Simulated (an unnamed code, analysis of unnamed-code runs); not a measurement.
# V_H in MgH2 (P4_2/mnm): configuration coordinates and capture (+1/0)

How strongly does a change of charge at V_H couple to the lattice of MgH2 (P4_2/mnm)? We take a cell of 72 host atoms with 1 H taken out, with the states relaxed beforehand.

Calculated with the unnamed code; plane-wave PAW DFT, LDA; two charge states of a defect supercell on the line between their minima, with what follows for optical transitions and capture.

## Step 1: Starting point

The cell holds 71 atoms: 24 Mg and 47 H. Cell: a = 8.858 Å, b = 8.858 Å, c = 8.919 Å, α = 90.0°, β = 90.0°, γ = 90.0°. It derives from MgH2 (space group P4_2/mnm). Nearest the centre at fractional (0.402, 0.598, 0.500): Mg25 at 1.90 Å, Mg67 at 1.93 Å, Mg61 at 1.94 Å, H47 at 2.42 Å, H32 at 2.70 Å, H70 at 2.70 Å, H34 at 2.70 Å, H27 at 2.70 Å.

The host's dielectric constants go in as inputs: (4.16, 4.16, 4.21) for the electrons alone, (11.89, 11.89, 8.50) with the ions, from a response run on this crystal (DFPT, PBEsol) at that run's own cell.

The cell's shortest repeat is 8.9 Å.

Found beforehand by place-levels on the two relaxed states: the level (+1/0) lies 2.53 eV above the valence top of a gap of 3.39 eV (LDA).

## Step 2: Charge 0 at its own minimum

This point is the zero of the line: the relaxed structure of the state that holds the electron.

cc1.q0_M1.l0/input.yaml reads:

```yaml
crystal:
  lattice:
    - [8.85824902, 0.0, 0.0]
    - [0.0, 8.85824902, 0.0]
    - [0.0, 0.0, 8.91947761]
  atoms:
    - { symbol: Mg, position: [0.24880644237, 0.2497467925, 0.16624421217] }
    - { symbol: Mg, position: [-0.00024710427, -0.00015699512, -0.00028693691] }
[... 3 atom lines left out ...]
    - { symbol: H, position: [0.09706589507, 0.4026812633, 0.16629604913] }
    - { symbol: Mg, position: [0.24900630696, 0.25145000229, 0.49972088142] }
[... 1 atom line left out ...]
    - { symbol: H, position: [0.3460354845, 0.34891615592, 0.33268663358] }
    - { symbol: H, position: [0.40110816266, 0.09840888283, 0.49970159142] }
[... 1 atom line left out ...]
    - { symbol: H, position: [0.09484944951, 0.4013292509, 0.49970332407] }
[... 2 atom lines left out ...]
    - { symbol: H, position: [0.34607035079, 0.34890445692, 0.66675262828] }
[... 2 atom lines left out ...]
    - { symbol: H, position: [0.09705597338, 0.4026690233, 0.83309272804] }
    - { symbol: Mg, position: [0.24986036173, 0.74973935058, 0.16638215906] }
[... 2 atom lines left out ...]
    - { symbol: H, position: [0.40178576498, 0.59777420523, 0.16540631455] }
[... 2 atom lines left out ...]
    - { symbol: Mg, position: [0.25035121249, 0.74928709449, 0.49970500673] }
    - { symbol: Mg, position: [-0.0010902597, 0.50017154983, 0.33294467142] }
    - { symbol: H, position: [0.34826149039, 0.84705142863, 0.33344725085] }
    - { symbol: H, position: [0.15252617856, 0.65139751823, 0.33344136181] }
    - { symbol: H, position: [0.09792209848, 0.90167809797, 0.49970424153] }
    - { symbol: Mg, position: [0.2498502087, 0.74970734305, 0.83303549358] }
    - { symbol: Mg, position: [-0.00110215365, 0.50017658658, 0.66644727255] }
    - { symbol: H, position: [0.34820489755, 0.84708954249, 0.66597841507] }
    - { symbol: H, position: [0.40181528233, 0.59777018087, 0.8339988166] }
    - { symbol: H, position: [0.15256714365, 0.65135969802, 0.66594777994] }
[... 6 atom lines left out ...]
    - { symbol: H, position: [0.59747464019, 0.40211716763, 0.16638311224] }
    - { symbol: Mg, position: [0.74977472716, 0.24989080522, 0.49969947946] }
    - { symbol: Mg, position: [0.4994615677, 0.00072498438, 0.33295981648] }
[... 3 atom lines left out ...]
    - { symbol: H, position: [0.59552249362, 0.40411371446, 0.49969701614] }
[... 1 atom line left out ...]
    - { symbol: Mg, position: [0.49944195492, 0.00071798819, 0.66645114102] }
[... 3 atom lines left out ...]
    - { symbol: H, position: [0.59748303424, 0.4020946864, 0.83304849083] }
[... 5 atom lines left out ...]
    - { symbol: H, position: [0.59696629107, 0.90257697499, 0.16631952799] }
    - { symbol: Mg, position: [0.74815768584, 0.75060072861, 0.49972149898] }
    - { symbol: Mg, position: [0.49950902986, 0.50009287521, 0.33145168259] }
[... 1 atom line left out ...]
    - { symbol: H, position: [0.9012431416, 0.59853783362, 0.49970075717] }
    - { symbol: H, position: [0.65071176518, 0.65352944396, 0.33269058553] }
    - { symbol: H, position: [0.598266818, 0.90474440423, 0.49970999799] }
    - { symbol: Mg, position: [0.74985341846, 0.75081126291, 0.83318827896] }
    - { symbol: Mg, position: [0.49955487625, 0.50005492704, 0.66797382704] }
[... 2 atom lines left out ...]
    - { symbol: H, position: [0.65069017965, 0.65354756881, 0.66675889758] }
    - { symbol: H, position: [0.5969538271, 0.90257113893, 0.83309568858] }
  host:
    repeats: [2, 2, 3]
    atoms:
      - { symbol: Mg, position: [0.5, 0.5, 0.5] }
      - { symbol: Mg, position: [0.0, 0.0, 0.0] }
      - { symbol: H, position: [0.69561272, 0.69561272, 0.0] }
      - { symbol: H, position: [0.80438728, 0.19561272, 0.5] }
      - { symbol: H, position: [0.30438728, 0.30438728, 0.0] }
      - { symbol: H, position: [0.19561272, 0.80438728, 0.5] }
basis:
  ecutwfc: 420
  xc_grid: 2
hamiltonian:
  xc: lda
kpoints:
  mp_grid: { grid: [1, 1, 1] }
magnetization:
  spin_polarized: true
  initial_magnetization: 1
  spin_locking: { lock_magnetization: hard }
scf:
  occupations: { method: fermi_dirac, width: 0.01 }
  max_iter: 80
output:
  forces: true
  charged_corrections:
    epsilon: [4.16, 4.16, 4.21]
    static_epsilon: [11.89, 11.89, 8.5]
    defect_position: [0.402194, 0.597806, 0.5]
  eigenvalues: true
checkpoint:
  read: "../q0_M1.relax_smeared.run"
  write: "../cc1.q0_M1.l0.run"
  compress: false
  write_wavefunctions: false
  write_every: 100000
```

On the command line:

```console
$ dft run input.yaml --threads 4 --pin off --max-ram 7536MiB --backend cpu --events-out ev --progress --plain --runs-dir out
```

Numbers of over 12 decimals in the logs are rounded to 6 here.

The program printed:

```text
[... repeated set-up lines and file paths are left out, and long positions are rounded to six places ...]
Engine: dft, x86_64-unknown-linux-gnu
Pseudopotentials: kind: paw
Pseudopotential: Mg, paw, valence charge 10, recommended cutoff 420 eV (normal), Mg.paw
Pseudopotential: H, paw, valence charge 1, recommended cutoff 420 eV (normal), H.paw
Functional definition: SPW92
  exchange = slater_x
  correlation = pw_c
Crystal: 71 atoms, lattice volume = 699.899 Å³
Basis set: ecut = 420 eV, 13653 PW (Γ), exchange–correlation on 120×120×120 points (8 copies of the dense FFT grid, shifted against one another)
Bands: 215, of which v1, the nominal top of the filled ones, is band 144 counted from 1 (143 counted from 0)
Symmetry: 1 space group operations
Space group: P1 (ITA 1), of the structure as read, at distance tolerance 8.9e-5 Å
Magnetic group: BNS 1.1 (UNI 1), of the structure as read, at distance tolerance 8.9e-5 Å
k-points: 1
Non-local potential: Mg, projectors of the file, l = 0: 3, l = 1: 2, l = 2: 1
Non-local potential: H, projectors of the file, l = 0: 2, l = 1: 1
PAW form: soft (Blöchl's): semilocal exchange-correlation on the pseudo side does not see the compensation charge
PAW frozen core: Mg, regenerated for the run's functional, and the local potential with it (the file was generated under x = pbe(κ = 0.804, μ = 0.219515), c = pbe(β = 0.066725))
PAW one-centre angular grid: Mg, 110 points (default); XC on 64 Gauss nodes
PAW one-centre angular grid: H, 110 points (default); XC on 64 Gauss nodes
Initial density: read from a saved state, or passed on in memory by an earlier SCF of this step, an earlier step, the calling program or the single point that the run made first
Starting moments: Σ|m| = 1 μB on 71 of 71 sites; this step starts from the density that it was given
Initial wavefunctions: those read from a saved state, or passed on in memory by an earlier step or the calling program
Functional: x = slater, c = lda
SCF iter   1: F=—  HF=-46384.751974 eV  |F-HF|=—  |Δ(HF+E_count)|=         —  Δρ=2.69e-7 (↑2.68e-7 ↓2.69e-7)  dr2=1.65e-9  dr2_m=5.43e-12  M=1.000 μB ∫|m|=1.026 μB  β_m=0.30  ethr=1.82e-12  ⟨swp⟩=5.5  Hψ=1048  notcnv=0
preconditioner: auto → Resta (q_TF=auto, 2.352 Å⁻¹)  ε∞=2.9  [insulator: Δε(μ)=1.985 eV  Ē_g=9.939 eV  σ=0.010 eV  W_gap=1.00  n_scr=170 (ndim 8)  ℏωp=13.7 eV  f_vac=0.000  D(μ)=0.00/eV (n_scr^D=0)  ε∞_Penn≈2.9]
spin=Collinear: Resta preconditioning applied to the charge; magnetization (m = ρ↑ − ρ↓) channel mixes plain (no charge-response kernel on spin).
SCF iter   2: F=-46384.751974 eV  HF=-46384.751974 eV  |F-HF|=1.60e-10  |Δ(HF+E_count)|=  1.31e-10  Δρ=1.95e-7 (↑1.94e-7 ↓1.95e-7)  dr2=9.72e-10  dr2_m=2.79e-12  M=1.000 μB ∫|m|=1.026 μB  ethr=1.00e-12  ⟨swp⟩=2.0  Hψ=626  notcnv=0
SCF 1 converged in 2 iterations: F = -46384.751974 eV  dr2 = 9.72e-10
  greatest PAW one-centre occupation: 1.000 electrons in one spin orbital (limit 2), on the Mg atom at site 66 (counted from 0), in its partial waves of l = 1
SCF converged after 2 iterations
Magnetization: 1.0000 μB (144.0000 up, 143.0000 down)
Absolute magnetization: 1.0266 μB (∫|ρ↑−ρ↓|, with the PAW one-centre terms)
Spin contamination: 0.0011 ħ² per cell (⟨S²⟩ above its minimum at these occupations)
Per-site moments (μB) at R_I (Å): [(0.000920019, 0.786250), (0.00049843, 0.785505), (0.00207218, 0.788438), [... 68 left out ...]
Free energy (F): -46384.751974 eV
Harris-Foulkes:  -46384.751974 eV  (|F-HF|=1.60e-10)
Internal energy: -46384.751974 eV  (E = F + TS)
E sigma→0 (E₀):  -46384.751974 eV
Fermi energy:    4.812426 (↑ 5.436654, ↓ 3.436526) eV
--- Per-component energies (eV) ---
  E_band       = -8922.677144
  E_kinetic    = 2486.436566
  E_local      = -40940.185709  (includes V_loc(G=0)·N_el)
  E_nonlocal   = 2367.936125
  E_hartree    = 14661.070149
  E_xc         = -1118.836722
  E_vxc        = -1457.181530  (∫ρ·V_xc dr)
  E_paw        = -6524.940436  (= ΣΔE_a)
  E_vpaw       = -701.764530  (= ΣTr[D̂ρ^β])
  E_aug_tail   = -0.058411  (compensation charges beyond the density's cutoff)
  E_ewald      = -17319.785042
  E_core_change = 3.611504  (= ΣΔE_core)
  E_smearing   = -0.000000  (= −TS)
  E_closure    = 0.000000  (closes the sum)
  Σ components = -46384.751974   (vs F -46384.751974, Δ=0.00e0)
--- Forces (eV/Å), atoms counted from 1 ---
  atom   1  Mg    -0.00039092     0.00019390    -0.00014582
  atom   2  Mg     0.00064843    -0.00074664    -0.00015661
  [... 12 atoms left out ...]
  atom  15  H     -0.00032603    -0.00001682    -0.00024287
  [... 9 atoms left out ...]
  atom  25  Mg     0.00042025    -0.00083765    -0.00005532
  [... 1 atom left out ...]
  atom  27  H     -0.00023035     0.00030665    -0.00029668
  [... 4 atoms left out ...]
  atom  32  H      0.00019149     0.00016327     0.00027681
  [... 1 atom left out ...]
  atom  34  H     -0.00043129     0.00004213     0.00026437
  [... 12 atoms left out ...]
  atom  47  H     -0.00071713     0.00055040    -0.00002905
  [... 13 atoms left out ...]
  atom  61  Mg    -0.00010315    -0.00011336    -0.00021649
  [... 2 atoms left out ...]
  atom  64  H     -0.00020806     0.00036617    -0.00034876
  [... 2 atoms left out ...]
  atom  67  Mg    -0.00062645     0.00046269     0.00023141
  [... 2 atoms left out ...]
  atom  70  H      0.00043646     0.00034894    -0.00016023
  [... 1 atom left out ...]
  max |Σ_I F_I| component: 1.17e-5 eV/Å
--- Band table (eV) ---
  k-point 0 ↑: bands = ["-70.9029", "-70.8669", "-70.8656", "-70.8058", [... 207 left out ...] "13.9267", "13.9351", "13.9389", "13.9461"]
  k-point 0 ↓: bands = ["-70.8834", "-70.8474", "-70.8461", "-70.8026", [... 207 left out ...] "13.9514", "13.9591", "13.9900", "13.9918"]
```

The job ended after 2 s (4 threads of Intel Xeon Platinum 8488C (Sapphire Rapids), shared host; peak memory 1.1 GiB).

## Step 3: Points between and beyond the minima

The two minima differ in many coordinates; the straight line between them reduces these to one, along which both energy curves can be drawn. Points beyond both ends test how harmonic the wells are.

Structures on the straight line R(λ) = R₀ + λ (R₁ − R₀), with the centre of mass held: λ = 0 is the minimum of charge 0, λ = 1 that of charge +1. Each run starts from a saved state.

One of them, charge +1, at λ = -0.5:

cc1.qp1.lm0.5/input.yaml differs from cc1.q0_M1.l0/input.yaml in the positions (at λ = -0.5) and in:

```yaml
total_charge: 1
output:
  forces: true
  charged_corrections:
    epsilon: [4.16, 4.16, 4.21]
    static_epsilon: [11.89, 11.89, 8.5]
    defect_position: [0.402194, 0.597806, 0.5]
checkpoint:
  read: "../qp1.relax_smeared.run"
  write: "../cc1.qp1.lm0.5.run"
  compress: false
  write_wavefunctions: false
  write_every: 100000
```

Left out against it: magnetization.

The program printed:

```text
[...]
Warning: checkpoint.read: the run can stay near the saved state's solution: 71 site(s) moved relative to the saved geometry (max |Δs| = 3.426e-2 fractional); [...]
[...]
Crystal: 71 atoms, lattice volume = 699.899 Å³
Basis set: ecut = 420 eV, 13653 PW (Γ), exchange–correlation on 120×120×120 points (8 copies of the dense FFT grid, shifted against one another)
[...]
E_corr1          = +0.550882  (monopole, q²α_M/2ε̄L, of the cell on which ε is isotropic)
  F Makov-Payne    = n/a  (the rows are of the electrons' constant alone; dft place-levels tells what screens the charge)
  no potential alignment in this run, which stands beside a crystal: run the host's input off dft write-host-input, and read the two finished runs by dft place-levels (neither reads a slab, a wire or a sheet, whose cell leaves a vacuum)
--- Band table (eV) ---
[...]
[key lines of the parts left out:]
SCF converged after 7 iterations
Free energy (F): -46388.042344 eV
Fermi energy:    2.586971 eV
```

Run time: 2.3 s. Hardware: 4 threads; peak memory 0.82 GiB.

One of them, charge 0, moment 1, at λ = -0.5:

The input cc1.q0_M1.lm0.5/input.yaml has the atoms of cc1.qp1.lm0.5/input.yaml; these sections differ:

```yaml
magnetization:
  spin_polarized: true
  initial_magnetization: 1
  spin_locking: { lock_magnetization: hard }
checkpoint:
  read: "../q0_M1.relax_smeared.run"
  write: "../cc1.q0_M1.lm0.5.run"
  compress: false
  write_wavefunctions: false
  write_every: 100000
```

Left out against it: total_charge.

The program printed:

```text
[...]
Crystal: 71 atoms, lattice volume = 699.899 Å³
Basis set: ecut = 420 eV, 13653 PW (Γ), exchange–correlation on 120×120×120 points (8 copies of the dense FFT grid, shifted against one another)
Bands: 215, of which v1, the nominal top of the filled ones, is band 144 counted from 1 (143 counted from 0)
Symmetry: 1 space group operations
[...]
[... 13 atoms left out ...]
  atom  61  Mg     0.34031003    -0.34057132    -0.62126042
  [... 2 atoms left out ...]
  atom  64  H     -0.19181870    -0.09340512     0.12109807
  [... 2 atoms left out ...]
  atom  67  Mg     0.33827467    -0.33841997     0.62063502
  [... 2 atoms left out ...]
  atom  70  H     -0.18999631    -0.09331876    -0.12191649
  [... 1 atom left out ...]
  max |Σ_I F_I| component: 3.62e-6 eV/Å
--- Band table (eV) ---
[...]
[key lines of the parts left out:]
SCF converged after 7 iterations
Magnetization: 1.0000 μB (144.0000 up, 143.0000 down)
Free energy (F): -46384.557480 eV
Fermi energy:    4.156400 (↑ 5.082855, ↓ 3.156646) eV
```

Run time: 5 s. Hardware: 4 threads; peak memory 1.1 GiB; 18 s of CPU time.

Energies over each state's lowest point (eV):

```tsv
λ	Q (amu½ Å)	charge +1	charge 0, moment 1
-0.5	-1.259	1.5787	0.1945
-0.25	-0.629	1.0868	0.0463
0	0.000	0.6893	0.0000
0.25	0.629	0.3843	0.0421
0.5	1.259	0.1694	0.1600
0.75	1.888	0.0421	0.3428
1	2.517	0.0000	0.5814
1.25	3.146	0.0412	0.8691 *
1.5	3.776	0.1647	1.2021 *
```

A star marks a point that may lie on another electronic state: levels at the Fermi energy are partly filled, the spin density has changed much against the state's minimum, or the energy drops under the curve of the other points.

The 18 points took 62 s together, 2.4 s each at the median.

On a common scale the upper curve is charge +1 with an electron at the conduction bottom, so its minimum is set 0.85 eV (gap less level) over that of charge 0.

## Step 4: The curves put together

Each curve is fitted by a parabola E = ½ Ω² Q² through its own minimum; ħΩ is the phonon energy of the one effective mode and S = relaxation energy / ħΩ its Huang–Rhys factor.

Starred points are left out of the fits.

ΔQ = 2.517 amu½ Å, ΔR = 0.660 Å, so the mode's mass is 14.5 amu. Point groups read at 0.1 Å tolerance: mm2 (lower state), mm2 (upper state).

```tsv
state	ħΩ (meV)	relaxation energy (eV)	S	largest miss of the parabola (meV)
charge +1	30.3	0.689	22.72	9.7
charge 0, moment 1	28.1	0.581	20.68	44.7
```

The fit is rough: for the lower state it misses by up to 45 meV, the two points next to the minimum give ħΩ = 31 meV, and relaxation energy and ΔQ alone give 28 meV.

Move from the lower to the upper state's minimum by atom:

```tsv
atom	x (Å)	y (Å)	z (Å)	size
Mg25	-0.209	0.209	0.000	0.296
Mg61	0.160	-0.161	-0.130	0.262
Mg67	0.159	-0.159	0.130	0.260
H29	-0.121	0.118	0.000	0.169
H41	0.046	-0.048	-0.124	0.141
H53	0.046	-0.047	0.123	0.139
H34	0.051	-0.033	-0.064	0.088
H27	0.032	-0.049	0.064	0.087
H28	0.049	-0.032	0.064	0.087
H32	0.031	-0.047	-0.063	0.084
H44	-0.068	0.049	0.001	0.084
Mg14	-0.055	0.054	0.025	0.081
```

## Step 5: Vertical changes of charge, corrected

In an optical transition the ions can't follow, so only the electrons screen the change of charge; place-levels corrects the end points with that in mind.

cc1.vertical.yaml reads:

```yaml
host:
  run: host.point.run
states: [qp1.point.run, q0_M1.point.run]
geometry_from:
  qp1.point.run: qp1.relax_smeared.run
  q0_M1.point.run: q0_M1.relax_smeared.run
  host.point.run: host.relax.run
  cc1.qp1.l1.run: qp1.relax_smeared.run
  cc1.q0_M1.l0.run: q0_M1.relax_smeared.run
chemical_potentials:
  H:
    energy: -15.478237
    dataset: "<sha256 of the dataset>"
epsilon: [4.16, 4.16, 4.21]
static_epsilon: [11.89, 11.89, 8.5]
vertical:
  - { from: cc1.qp1.l1.run, to: cc1.q0_M1.l1.run, alignment: { sites: { defect_position: [0.402194, 0.597806, 0.5] } } }
  - { from: cc1.q0_M1.l0.run, to: cc1.qp1.l0.run, alignment: { sites: { defect_position: [0.402194, 0.597806, 0.5] } } }
```

On the command line:

```console
$ dft place-levels cc1.vertical.yaml -- --threads 4 --pin off --max-ram 7536MiB
```

The program printed:

```text
[...]
(+1/0) 2.534 eV above the valence edge, 0.852 eV under the conduction edge
formation energy of charge +1: -0.955 eV with the Fermi level at the valence edge
formation energy of charge 0: +1.579 eV with the Fermi level at the valence edge
vertical +1 to 0: +0.023 eV against the conduction edge, +3.409 eV against the valence edge
  from vertical[0].from (cc1.qp1.l1.run) to vertical[0].to (cc1.q0_M1.l1.run): correction +0.111 eV (with +0.001 eV of the moments' energy among images, +0.000 omitted), at epsilon [4.16, 4.16, 4.21], the first's at [11.89, 11.89, 8.5]; [...]
  one-particle level at charge +1: +2.865 eV over the valence edge, correction -0.369 eV
  of that level: its mesh has one k-point along a cell vector, or a list of points, so that it can be tenths of an eV off: output.eigenstates.nscf_kmesh removes part of the error, and two divisions an axis in kpoints.mp_grid remove most of it
  one-particle level at charge 0: +4.013 eV over the valence edge, correction +0.592 eV
[...]
charge 0: +0.000 eV for its dipole among its images, +0.000 omitted
  of states[0] (qp1.point.run): how wide its charge is, is not read beside other atoms or cores, and a band state would take no correction. [...]
  of states[1] (q0_M1.point.run): its only k-point is the zone centre, where a defect's energies can be off by tenths of an eV or more: see "From the zone centre to a mesh" in the quickstart
  of vertical[0].from (cc1.qp1.l1.run): its only k-point is the zone centre, where a defect's energies can be off by tenths of an eV or more: see "From the zone centre to a mesh" in the quickstart; [...]
  of vertical[0].to (cc1.q0_M1.l1.run): its only k-point is the zone centre, where a defect's energies can be off by tenths of an eV or more: see "From the zone centre to a mesh" in the quickstart
  of vertical[1].from (cc1.q0_M1.l0.run): its only k-point is the zone centre, where a defect's energies can be off by tenths of an eV or more: see "From the zone centre to a mesh" in the quickstart; stability_check_not_made
  of vertical[1].to (cc1.qp1.l0.run): its only k-point is the zone centre, where a defect's energies can be off by tenths of an eV or more: see "From the zone centre to a mesh" in the quickstart
```

The job ended after 0.24 s (4 threads).

Vertical changes of charge, corrected (eV). The first two columns give the cost with the electron taken from or given to that edge; the vertical level is the first column, with its sign turned where an electron leaves. One-particle levels count from the valence top, with their correction in brackets; a star marks one that the program finds not clear of the host's bands.

```tsv
charges	cost, electron at the valence top	cost, electron at the conduction bottom	correction	one-particle level, first charge	second charge
+1 to 0	3.41	0.02	0.11	2.87 (-0.37)	4.01 (+0.59) *
0 to +1	-1.54	1.85	0.49	2.30 (+0.01)	0.88 (-0.98)
```

[end of part 1 of 2]

[Logs are printed without paths, hosts, clocks, repeated set-up lines and the standing remarks that a program may print on its own settings, such as how far it seeks lower states.]

[Hosts, paths, dates, database ids (printed as entryN), source tags and the programs' standing remarks are cut or masked in the printed files.]

[For some hosts the program warned that the k-mesh of the response run may be too coarse for force constants and the static dielectric constant; such warnings are not shown here.]
